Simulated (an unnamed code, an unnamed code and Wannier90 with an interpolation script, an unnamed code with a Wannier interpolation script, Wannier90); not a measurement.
A series of runs on TiO2 (Anatase).

```xyz
6
Lattice="-1.8921 1.8921 4.7573 1.8921 -1.8921 4.7573 1.8921 1.8921 -4.7573" Properties=species:S:1:pos:R:3 pbc="T T T"
Ti    0.0000    0.0000    0.0000
Ti    0.0000    1.8921    2.3787
O     0.0000    0.0000    1.9720
O     0.0000    1.8921    4.3506
O     0.0000    1.8921    0.4067
O     0.0000    0.0000    7.5426
```

Geometry: measured cell, hydrostatic strain, ions relaxed with LDA. The runs that relaxed it are not among those shown. PAW set soft_2, made with PBE.

Wannier-interpolated G0W0 bands on LDA under hydrostatic strain (6×6×6 mesh, 229 empty bands, screening to 130 eV); levels count from the valence top. The strain is equal on all axes where it is called hydrostatic, and the count of bands follows a fixed energy. Program: unnamed code.

| run | strain (%) | LDA gap (eV) | G0W0 gap (eV) |
| --- | --- | --- | --- |
| -1 % | -1 | 2.061 | 3.700 |
| +0 % | 0 | 2.041 | 3.645 |
| +2 % | 2 | 1.999 | 3.535 |

**Question.** Fit the last column against the strain by a straight line and predict the withheld run, +1 % (strain = 1). How good is the prediction?

Least squares: the means are x = 0.3333 and y = 3.627 eV; Σ(x − x̄)(y − ȳ) = -0.2567 and Σ(x − x̄)² = 4.667, so the slope is -0.055.

G0W0: 3.645 −0.0550 x eV, with an r.m.s. residual of 0.000 eV. It predicts 3.590 eV; the run gave 3.590 eV, a miss of +0.000 eV, 0 % of the range of the series. The prediction is good.

The slopes are −21 (LDA) and −55 (G0W0) meV per % of length; a third of that, times 100, is the volume deformation potential of the gap, -1.8 eV in G0W0.

Limits: not at the basis limit.

Wall times in the study that this comes from, which may hold more runs than are used here (LDA, TiO2, 6 atoms, k-mesh 6×6×6), on shared hosts:

| program | run | cutoff | empty bands | screening cutoff | frequencies | hardware | runs | wall time |
| --- | --- | --- | --- | --- | --- | --- | --- | --- |
| unnamed code | SCF and bands | 420 eV | – | – | – | 14 threads of Arm Neoverse V2 | 4 | 2.4 to 2.8 s each |
| unnamed code | SCF and Wannier overlaps | 420 eV | – | – | – | 14 threads of Arm Neoverse V2 | 4 | 3.5 to 3.9 s each |
| unnamed code | G0W0 | 420 eV | 229 | 130 eV | contour deformation | 14 threads of Arm Neoverse V2 | 1 | 10 min |
| unnamed code | G0W0 | 420 eV | 236 | 130 eV | contour deformation | 14 threads of Arm Neoverse V2 | 1 | 12 min |
| unnamed code | G0W0 | 420 eV | 222 | 130 eV | contour deformation | 14 threads of Arm Neoverse V2 | 1 | 11 min |
| unnamed code | G0W0 | 420 eV | 243 | 130 eV | contour deformation | 14 threads of Arm Neoverse V2 | 1 | 12 min |

Each time is that of one step. Some steps read the files of earlier runs, which need not all be listed here.

[Paths, hosts, dates, memory and timing lines, banners, echoed tables and standing remarks are left out of the program output.]

[Logs are printed without paths, hosts, clocks, repeated set-up lines and the standing remarks that a program may print on its own settings, such as how far it seeks lower states.]

[Runs of the session that timed out or met a known fault of the program may be left out.]

[Hosts, paths, dates, database ids (printed as entryN), source tags and the programs' standing remarks are cut or masked in the printed files.]
